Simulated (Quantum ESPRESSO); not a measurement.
# InP: pressure against volume, fitted and tested on a withheld row

The database entry behind the starting cell differs from later determinations by our own check (0.1 to 0.3 % short, probably kX units), so it need not match the best structure at ambient conditions.

System: InP, 1 In and 1 P in the cell, space group F-43m. From the study “Grüneisen parameters and expansion of InP (F-43m)”.

Method: DFT LDA, scalar-relativistic, plane waves, GBRV ultrasoft pseudopotentials (Quantum ESPRESSO 7.5). Settings shared by all rows: cutoff 40 Ry, 10×10×10 k-mesh, fixed occupations, SCF threshold 1.00e-12 Ry. The q-mesh is coarse, and the expansion can converge slowly with it. The printed pressures lie 0.62 GPa below −dE/dV of the same runs on average, in a series that spans 5.6 GPa: energy and stress disagree, as they do when the basis is incomplete, so the pressures are not converged.

Each row is one run; the cell is scaled evenly and the fractional positions agree within 0.0002.

Computed values, one withheld (times on 8 MPI ranks of Arm Neoverse V1, shared host):

| volume (Å³/atom) | pressure (GPa) | time |
| --- | --- | --- |
| 23.744 | 2.463 | 3.4 s |
| 24.111 | 1.210 | 3.5 s |
| 24.478 | 0.057 | 3.5 s |
| 24.846 | -1.003 | 3.6 s |
| 25.213 | ? | 3.6 s |
| 25.702 | -3.155 | 3.7 s |

Choose a law, fit it, and give the withheld pressure (volume = 25.213 Å³/atom).

**Law.** The bulk modulus is B = −dP/d ln V, and it changes with volume, so the pressure is fitted as a parabola in u = ln(V/24.846). In symbols, P = c0 + c1 u + c2 u², with pressure in GPa.

**Fit.** Least squares on 5 rows gives c0 = -1.00679, c1 = -68.9726 and c2 = 164.614.

| volume (Å³/atom) | u | computed | fit | computed − fit |
| --- | --- | --- | --- | --- |
| 23.744 | -0.045367 | 2.463 | 2.4611 | 0.0019 |
| 24.111 | -0.030029 | 1.210 | 1.2128 | -0.0028 |
| 24.478 | -0.014922 | 0.057 | 0.0591 | -0.0021 |
| 24.846 | 0 | -1.003 | -1.0068 | 0.0038 |
| 25.702 | 0.033872 | -3.155 | -3.1542 | -0.0008 |

At V = 24.846, where u = 0, the slope gives B = −dP/d ln V = 69 GPa. The fit crosses zero pressure at u = -0.0141, V = 24.5 Å³/atom.

The printed pressures lie about 0.62 GPa under −dE/dV of the same runs, a sign of an unconverged basis, so the zero of this fit need not be the minimum of the energy.

**Prediction.** At volume = 25.213 Å³/atom, u = 0.014663, so the law predicts -1.9827 GPa. The computed value is -1.978 GPa, 0.0047 above the prediction (0.2 % of it). The row lies between fitted rows, so this is an interpolation. The miss is 1.9 times the rms residual of the fit, 0.0025.

[Hosts, paths, dates, database ids (printed as entryN), source tags and the programs' standing remarks are cut or masked in the printed files.]

[A step with changed settings may run another functional than the one named; its input shows which.]
